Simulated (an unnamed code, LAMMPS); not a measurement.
**Glassy 75Sc2O3-25SiO2 (mol %) (72 atoms) in motion**

Wanted: a short trajectory of glassy 75Sc2O3-25SiO2 (mol %) (72 atoms) with its pair distributions.

Main program and level: unnamed code; Kohn-Sham DFT, r2SCAN, PAW (set soft_2), plane waves.

### 1. Starting point

The cell holds 72 atoms: 24 Sc, 4 Si and 44 O. Its edges and angles: a = 9.748 Å, b = 9.748 Å, c = 9.748 Å, α = 90.0°, β = 90.0°, γ = 90.0°. 72 atoms (24 Sc, 4 Si, 44 O) placed at random at 3.36 g/cm³, melted at 4000 K for 10 ps at fixed volume with the Morse and Coulomb pair potential with partial charges (Pedone, Malavasi, Menziani, Cormack and Segre, J. Phys. Chem. B 110, 11780 (2006)). Quenched from 4000 K to 300 K at 20 K/ps and fixed volume, held 10 ps at zero pressure.

Before any run, some limits are plain. The quench rate of 20 K/ps is many orders above laboratory rates, so the cell is likely richer in defects and strain than a real sample. The starting topology of bonds comes from the classical model. Sampling is at Γ alone, for a cell whose shortest periodic width is 10 Å.

### 2. The classical run that made the cell

A classical potential makes the cell.

This step: classical MD, Morse and Coulomb pair potential with partial charges (Pedone, Malavasi, Menziani, Cormack and Segre, J. Phys. Chem. B 110, 11780 (2006)) (LAMMPS 22 Jul 2025 - Update 4).

in.lmp reads:

```
# melt-quench of Sc24Si4O44
units metal
atom_style charge
boundary p p p
region box block 0 9.7842 0 9.7842 0 9.7842
create_box 3 box
mass 1 44.9559   # Sc
mass 2 28.0850   # Si
mass 3 15.9990   # O
create_atoms 1 random 24 69901 NULL overlap 1.5 maxtry 2000
create_atoms 2 random 4 69908 NULL overlap 1.5 maxtry 2000
create_atoms 3 random 44 69915 NULL overlap 1.5 maxtry 2000
pair_style hybrid/overlay pedone 5.5 coul/long 8.0
pair_coeff * * coul/long
pair_coeff 1 3 pedone 0.000333 3.144445 3.200000 2.6   # Sc-O
pair_coeff 2 3 pedone 0.340554 2.006700 2.100000 1   # Si-O
pair_coeff 3 3 pedone 0.042395 1.379316 3.618701 22   # O-O
set type 1 charge 1.8
set type 2 charge 2.4
set type 3 charge -1.2
kspace_style pppm 1.0e-4
neigh_modify delay 0 every 1 check yes
thermo_style custom step time temp pe press density
thermo_modify norm yes
timestep 0.002
thermo 100
min_style cg
minimize 1e-4 1e-4 200 2000
reset_timestep 0
velocity all create 4000 69902 mom yes dist gaussian
fix lim all nve/limit 0.05
fix lan all langevin 4000 4000 0.2 69903 zero yes
thermo 500
run 1000 post no
# [... 7 lines left out ...]
fix md all nvt temp 4000 300 0.2
run 92500 post no
unfix md
thermo 1666
fix md all npt temp 300 300 0.2 iso 0 0 2
run 5000 post no
unfix md
write_dump all custom glass.dump id type xs ys zs modify sort id
```

Launch:

```bash
$ lmp -in in.lmp -log none -nocite
```

Numbers of over 12 decimals in the logs are rounded to 6 here.

The log of the run:

```text
LAMMPS (22 Jul 2025 - Update 4)
Created orthogonal box = (0 0 0) to (9.7842 9.7842 9.7842)
Created 24 atoms
Created 4 atoms
Created 44 atoms
PPPM initialization ...
  G vector (1/distance) = 0.37545717
  grid = 10 10 10
  estimated relative force accuracy = 7.6088759e-05
   Step          Time           Temp          PotEng         Press         Density
         0   0              0              0.25694737     1231813.3      3.3599805
        81   0.162          0             -12.220375      42126.873      3.3599805
81 steps with 72 atoms
Minimization stats:
  Stopping criterion = energy tolerance
  Energy initial, next-to-last, final =
     0.256947369908423  -12.2192303708201  -12.2203748084239
  Force two-norm initial, final = 297.58602 1.7840679
  Iterations, force evaluations = 81 104
   Step          Time           Temp          PotEng         Press         Density
         0   0              4000          -12.220375      83989.465      3.3599805
       500   1              2145.9374     -12.013932      68806.313      3.3599805
      1000   2              1949.7392     -12.025403      55591.195      3.3599805
1000 steps with 72 atoms
   Step          Time           Temp          PotEng         Press         Density
      1000   2              1949.7392     -12.025403      55591.195      3.3599805
      1666   3.332          3591.9435     -11.637013      166977.68      3.3599805
      2499   4.998          3971.7909     -11.695658      143035.14      3.3599805
      3332   6.664          3746.3589     -11.601722      93562.35       3.3599805
      4165   8.33           3607.7124     -11.734436      75435.974      3.3599805
      4998   9.996          4112.7465     -11.673812      201681.75      3.3599805
      5831   11.662         4403.2972     -11.697492      114119.19      3.3599805
[... 1 line left out ...]
5000 steps with 72 atoms
   Step          Time           Temp          PotEng         Press         Density
[... 12 lines left out ...]
92500 steps with 72 atoms
   Step          Time           Temp          PotEng         Press         Density
[... 1 line left out ...]
     99960   199.92         315.91811     -12.342385      5477.1309      3.3784812
    101626   203.252        270.25386     -12.344858      13834.524      3.4025257
    103292   206.584        289.81749     -12.344646      1945.5472      3.3555905
    103500   207            348.97314     -12.340886      11612.91       3.397464
5000 steps with 72 atoms
```

### 3. Single point at the start

A single point comes first, to see the forces before anything moves.

input.yaml reads:

```yaml
crystal:
  lattice:
    - [9.74808, 0.0, 0.0]
    - [0.0, 9.74808, 0.0]
    - [0.0, 0.0, 9.74808]
  atoms:
    - { symbol: Sc, position: [0.66878, 0.38071, 0.20351] }
    - { symbol: Sc, position: [0.45256, 0.98312, 0.96229] }
    - { symbol: Sc, position: [0.65712, 0.25767, 0.90897] }
    - { symbol: Sc, position: [0.49325, 0.24755, 0.45711] }
    - { symbol: Sc, position: [0.0397, 0.31456, 0.18139] }
    - { symbol: Sc, position: [0.3072, 0.39302, 0.89873] }
    - { symbol: Sc, position: [0.18589, 0.77987, 0.4447] }
    - { symbol: Sc, position: [0.79714, 0.31703, 0.57862] }
    - { symbol: Sc, position: [0.17715, 0.39765, 0.51534] }
    - { symbol: Sc, position: [0.78183, 0.68849, 0.63337] }
    - { symbol: Sc, position: [0.24952, 0.03601, 0.63246] }
    - { symbol: Sc, position: [0.45162, 0.89775, 0.34148] }
    - { symbol: Sc, position: [0.49751, 0.59618, 0.61895] }
    - { symbol: Sc, position: [0.98247, 0.56309, 0.34854] }
    - { symbol: Sc, position: [0.86262, 0.54398, 0.96392] }
    - { symbol: Sc, position: [0.03998, 0.95185, 0.20477] }
    - { symbol: Sc, position: [0.60609, 0.97576, 0.67748] }
    - { symbol: Sc, position: [0.37202, 0.5216, 0.26834] }
    - { symbol: Sc, position: [0.54722, 0.64467, 0.92713] }
    - { symbol: Sc, position: [0.72066, 0.04146, 0.25848] }
    - { symbol: Sc, position: [0.23724, 0.70448, 0.07329] }
    - { symbol: Sc, position: [0.31728, 0.19708, 0.13198] }
    - { symbol: Sc, position: [0.10758, 0.59391, 0.75644] }
    - { symbol: Sc, position: [0.01993, 0.24029, 0.79935] }
    - { symbol: Si, position: [0.9155, 0.00586, 0.53612] }
    - { symbol: Si, position: [0.09286, 0.9049, 0.86064] }
    - { symbol: Si, position: [0.66154, 0.68489, 0.34263] }
    - { symbol: Si, position: [0.79087, 0.89256, 0.96158] }
    - { symbol: O, position: [0.15946, 0.44283, 0.29658] }
    - { symbol: O, position: [0.92274, 0.89646, 0.85764] }
    - { symbol: O, position: [0.7549, 0.73786, 0.98914] }
    - { symbol: O, position: [0.12862, 0.05453, 0.80952] }
    - { symbol: O, position: [0.85769, 0.33541, 0.88478] }
    - { symbol: O, position: [0.70161, 0.19168, 0.11834] }
    - { symbol: O, position: [0.12703, 0.88337, 0.01855] }
    - { symbol: O, position: [0.12521, 0.13509, 0.22941] }
    - { symbol: O, position: [0.88097, 0.45294, 0.19065] }
    - { symbol: O, position: [0.32478, 0.7288, 0.27633] }
    - { symbol: O, position: [0.40911, 0.79111, 0.9994] }
    - { symbol: O, position: [0.43885, 0.22039, 0.96109] }
    - { symbol: O, position: [0.37737, 0.49149, 0.4902] }
    - { symbol: O, position: [0.68706, 0.49487, 0.61519] }
    - { symbol: O, position: [0.90259, 0.60078, 0.76422] }
    - { symbol: O, position: [0.68566, 0.30333, 0.3968] }
    - { symbol: O, position: [0.9261, 0.15328, 0.62555] }
    - { symbol: O, position: [0.41725, 0.00342, 0.75077] }
    - { symbol: O, position: [0.88662, 0.02458, 0.37742] }
    - { symbol: O, position: [0.06746, 0.93986, 0.53183] }
    - { symbol: O, position: [0.05126, 0.76396, 0.29066] }
    - { symbol: O, position: [0.15514, 0.38948, 0.73681] }
    - { symbol: O, position: [0.64444, 0.46655, 0.99688] }
    - { symbol: O, position: [0.16908, 0.79093, 0.76921] }
    - { symbol: O, position: [0.58556, 0.56081, 0.26421] }
    - { symbol: O, position: [0.56348, 0.72526, 0.47362] }
    - { symbol: O, position: [0.8014, 0.90921, 0.60103] }
    - { symbol: O, position: [0.41134, 0.02066, 0.1764] }
    - { symbol: O, position: [0.97117, 0.38625, 0.47841] }
    - { symbol: O, position: [0.59887, 0.75395, 0.74163] }
    - { symbol: O, position: [0.15016, 0.27669, 0.00233] }
    - { symbol: O, position: [0.32974, 0.90299, 0.49878] }
    - { symbol: O, position: [0.07864, 0.59448, 0.97625] }
    - { symbol: O, position: [0.43196, 0.31138, 0.25626] }
    - { symbol: O, position: [0.57416, 0.04965, 0.43551] }
    - { symbol: O, position: [0.11512, 0.61131, 0.5442] }
    - { symbol: O, position: [0.29088, 0.21413, 0.53363] }
    - { symbol: O, position: [0.63858, 0.21078, 0.69063] }
    - { symbol: O, position: [0.64294, 0.82545, 0.25727] }
    - { symbol: O, position: [0.86361, 0.9658, 0.10053] }
    - { symbol: O, position: [0.80483, 0.6639, 0.40856] }
    - { symbol: O, position: [0.33012, 0.51994, 0.06205] }
    - { symbol: O, position: [0.41273, 0.54871, 0.79648] }
    - { symbol: O, position: [0.66592, 0.98704, 0.90807] }
kpoints:
  mp_grid: { grid: [1, 1, 1] }
hamiltonian:
  xc: r2scan
scf:
  occupations: { method: fixed }
output:
  forces: true
```

Launch:

```bash
$ dft run input.yaml --threads 4 --pin off --max-ram 8192MiB --backend cpu --events-out ev --progress --plain --runs-dir out
```

The log of the run:

```text
Engine: dft, aarch64-unknown-linux-gnu
Pseudopotentials: kind: paw
Pseudopotential: Sc, paw, valence charge 11, recommended cutoff 500 eV (meta_gga), Sc.paw
Pseudopotential: Si, paw, valence charge 4, recommended cutoff 500 eV (meta_gga), Si.paw
Pseudopotential: O, paw, valence charge 6, recommended cutoff 500 eV (meta_gga), O.paw
Functional definition: r2SCAN
  parameter k0 = 0.174
  parameter k1 = 0.065
  parameter a1 = 4.9479
  exchange = r2scan_x(k0 = k0, k1 = k1, a1 = a1)
  correlation = r2scan_c
Crystal: 72 atoms, lattice volume = 926.312 Å³
Basis set: ecut = 500 eV, 23583 PW (Γ), exchange–correlation on 288×288×288 points (64 copies of the dense FFT grid, shifted against one another)
Bands: 344, of which v1, the nominal top of the filled ones, is band 272 counted from 1 (271 counted from 0)
Symmetry: 1 space group operations
Space group: P1 (ITA 1), of the structure as read, at distance tolerance 9.7e-5 Å
k-points: 1
Non-local potential: Sc, projectors of the file, l = 0: 3, l = 1: 2, l = 2: 3, l = 3: 1
Non-local potential: Si, projectors of the file, l = 0: 2, l = 1: 2, l = 2: 2
Non-local potential: O, projectors of the file, l = 0: 2, l = 1: 2, l = 2: 1
PAW form: soft (Blöchl's): semilocal exchange-correlation on the pseudo side does not see the compensation charge
PAW frozen core: Sc, regenerated for the run's functional (the file was generated under x = pbe(κ = 0.804, μ = 0.219515), c = pbe(β = 0.066725))
PAW frozen core: Si, regenerated for the run's functional (the file was generated under x = pbe(κ = 0.804, μ = 0.219515), c = pbe(β = 0.066725))
PAW frozen core: O, regenerated for the run's functional (the file was generated under x = pbe(κ = 0.804, μ = 0.219515), c = pbe(β = 0.066725))
PAW one-centre angular grid: Sc, 590 points (default); XC on 160 Gauss nodes
PAW one-centre angular grid: Si, 302 points (default); XC on 160 Gauss nodes
PAW one-centre angular grid: O, 302 points (default); XC on 160 Gauss nodes
Initial density: superposition of atomic densities (neutral atoms: chi_scale 0, normalization atom), corrected by the library's trained network
Initial wavefunctions: pseudopotential atomic-orbital guess
Functional: x = r2scan, c = r2scan; τ floored in thin density (d = 2e-4 eV/Å³)
SCF iter   1: F=—  HF=-79083.954524 eV  |F-HF|=—  |Δ(HF+E_count)|=         —  Δρ=1.61e-2  dr2=2.87e0  dr2_τ=4.01e0  ethr=1.77e-3  ⟨swp⟩=4.0  Hψ=979  notcnv=0  defer=69
preconditioner: auto → Resta (q_TF=auto, 2.497 Å⁻¹)  ε∞=3.3  [insulator: Δε(μ)=4.089 eV  Ē_g=17.830 eV  n_scr=250 (ndim 8)  ℏωp=27.2 eV  f_vac=0.056  ε∞_Penn≈3.3]
SCF iter   2: F=—  HF=-79085.217972 eV  |F-HF|=—  |Δ(HF+E_count)|=    1.26e0  Δρ=7.33e-3  dr2=2.06e-1  dr2_τ=1.13e-1  ethr=5.27e-4  ⟨swp⟩=2.0  Hψ=534  notcnv=0  defer=70
SCF iter   3: F=—  HF=-79085.197769 eV  |F-HF|=—  |Δ(HF+E_count)|=   2.02e-2  Δρ=2.97e-3  dr2=5.19e-2  dr2_τ=5.09e-3  ethr=3.78e-5  ⟨swp⟩=2.0  Hψ=438  notcnv=0  defer=70
SCF iter   4: F=—  HF=-79085.195360 eV  |F-HF|=—  |Δ(HF+E_count)|=   2.41e-3  Δρ=1.56e-3  dr2=1.54e-2  dr2_τ=1.55e-3  ethr=9.53e-6  ⟨swp⟩=3.0  Hψ=413  notcnv=0  defer=70
SCF iter   5: F=—  HF=-79085.193160 eV  |F-HF|=—  |Δ(HF+E_count)|=   2.20e-3  Δρ=4.16e-4  dr2=9.46e-4  dr2_τ=1.92e-4  ethr=2.83e-6  ⟨swp⟩=2.0  Hψ=453  notcnv=0  defer=70
SCF iter   6: F=—  HF=-79085.193167 eV  |F-HF|=—  |Δ(HF+E_count)|=   7.60e-6  Δρ=9.58e-5  dr2=7.57e-5  dr2_τ=9.66e-6  ethr=1.74e-7  ⟨swp⟩=2.0  Hψ=410  notcnv=0  defer=70
SCF iter   7: F=—  HF=-79085.194943 eV  |F-HF|=—  |Δ(HF+E_count)|=   1.78e-3  Δρ=4.58e-5  dr2=1.86e-5  dr2_τ=2.40e-6  ethr=1.39e-8  ⟨swp⟩=2.0  Hψ=520  notcnv=0  defer=69
SCF iter   8: F=—  HF=-79085.194947 eV  |F-HF|=—  |Δ(HF+E_count)|=   3.76e-6  Δρ=1.15e-5  dr2=1.16e-6  dr2_τ=1.64e-7  ethr=3.43e-9  ⟨swp⟩=2.0  Hψ=451  notcnv=0  defer=69
SCF iter   9: F=—  HF=-79085.194947 eV  |F-HF|=—  |Δ(HF+E_count)|=   1.44e-7  Δρ=6.06e-6  dr2=2.93e-7  dr2_τ=4.24e-8  ethr=2.13e-10  ⟨swp⟩=2.0  Hψ=452  notcnv=0  defer=69
SCF iter  10: F=-79085.194947 eV  HF=-79085.194947 eV  |F-HF|=1.25e-9  |Δ(HF+E_count)|=   3.96e-8  Δρ=1.92e-6  dr2=3.24e-8  dr2_τ=4.44e-9  ethr=1.84e-11  ⟨swp⟩=4.0  Hψ=982  notcnv=0
SCF 1 converged in 10 iterations: F = -79085.194947 eV  dr2 = 3.24e-8
  greatest PAW one-centre occupation: 1.000 electrons in one spin orbital (limit 2), on the Sc atom at site 12 (counted from 0), in its partial waves of l = 1
SCF converged after 10 iterations
Free energy (F): -79085.194947 eV
Harris-Foulkes:  -79085.194947 eV  (|F-HF|=1.25e-9)
Internal energy: -79085.194947 eV  (E = F + TS)
E sigma→0 (E₀):  -79085.194947 eV
Fermi energy:    6.664755 eV
--- Per-component energies (eV) ---
  E_band       = -4882.397842
  E_kinetic    = 14276.656071
  E_local      = -37589.973669  (includes V_loc(G=0)·N_el)
  E_nonlocal   = 4032.937870
  E_hartree    = 13355.509452
  E_xc         = -5907.867236
  E_vxc        = -8355.661431  (∫ρ·V_xc dr)
  E_paw        = -32225.978928  (= ΣΔE_a)
  E_vpaw       = -4502.398058  (= ΣTr[D̂ρ^β])
  E_aug_tail   = 0.045352  (compensation charges beyond the density's cutoff)
  E_vtau       = 544.970844  (kinetic-family band-sum trace: ∫τ·v_τ [+ j·A + Jᵃ·Aᵃ] dr)
  E_ewald      = -35019.088920
  E_core_change = -7.434937  (= ΣΔE_core)
  E_smearing   = -0.000000  (= −TS)
  E_closure    = -0.000000  (closes the sum)
  Σ components = -79085.194947   (vs F -79085.194947, Δ=0.00e0)
--- Forces (eV/Å), atoms counted from 1 ---
  atom   1  Sc     0.56393365    -0.66548745     0.39019270
  atom   2  Sc     0.23742318    -0.10006704    -0.49800855
  atom   3  Sc     0.20442955     0.23940396    -0.09642752
  atom   4  Sc    -0.09304873    -0.22080666     0.06042281
  atom   5  Sc     0.52713757    -0.12898847    -0.49240476
  atom   6  Sc     0.30051679    -0.11947412     0.56225648
  atom   7  Sc    -1.12881506    -1.03148661     0.76853981
  atom   8  Sc    -1.92130153     1.34504513    -1.31994263
  atom   9  Sc     0.95921437    -0.58133552    -0.34643175
  atom  10  Sc    -0.86185017    -0.07458855    -0.47518729
  atom  11  Sc     0.58275716    -0.09230779    -0.87910282
  atom  12  Sc     1.29772390    -0.53544924    -0.43231190
  atom  13  Sc     0.63795563    -0.97996278    -0.72613227
  atom  14  Sc    -0.76307033     0.05599929     0.54053007
[...]
atom  71  O     -0.74909616    -0.85284019     0.96237332
  atom  72  O     -1.30141110     0.69475251    -0.60297258
  max |Σ_I F_I| component: 5.29e-4 eV/Å
```

The job ended after 21 s (4 threads of Arm Neoverse V2, shared host; peak memory 2.5 GiB).

The run gave:

```yaml
free_energy: -79085.1949 eV
free_energy_per_atom: -1098.4055 eV/atom
scf_cycles: 10
r_m_s_force_component: 0.8132 eV/Å
longest_force: 3.554 eV/Å
fermi_energy: 6.665 eV
```

The r.m.s. force component of 0.81 eV/Å sets the starting point.

Neighbours are counted within 2.76 Å (O-Sc), 2.08 Å (O-Si).

Length of the force by element and coordination:

| element | coordination | atoms | mean length of the force (eV/Å) | spread | least | most |
| --- | --- | --- | --- | --- | --- | --- |
| O | all | 44 | 1.08 | 0.666 | 0.281 | 3.10 |
| O | 2 | 2 | 0.582 | 0.122 | 0.46 | 0.703 |
| O | 3 | 27 | 1.25 | 0.771 | 0.281 | 3.10 |
| O | 4 | 15 | 0.822 | 0.273 | 0.502 | 1.59 |
| Sc | all | 24 | 1.14 | 0.557 | 0.247 | 2.69 |
| Sc | 4 | 1 | 0.733 | 0 | 0.733 | 0.733 |
| Sc | 5 | 13 | 1.31 | 0.598 | 0.561 | 2.69 |
| Sc | 6 | 10 | 0.955 | 0.435 | 0.247 | 1.75 |
| Si | all | 4 | 2.84 | 0.625 | 1.86 | 3.55 |

(Part 1 of 3 ends here.)

[Logs are printed without paths, hosts, clocks, repeated set-up lines and the standing remarks that a program may print on its own settings, such as how far it seeks lower states.]

[Hosts, paths, dates, database ids (printed as entryN), source tags and the programs' standing remarks are cut or masked in the printed files.]
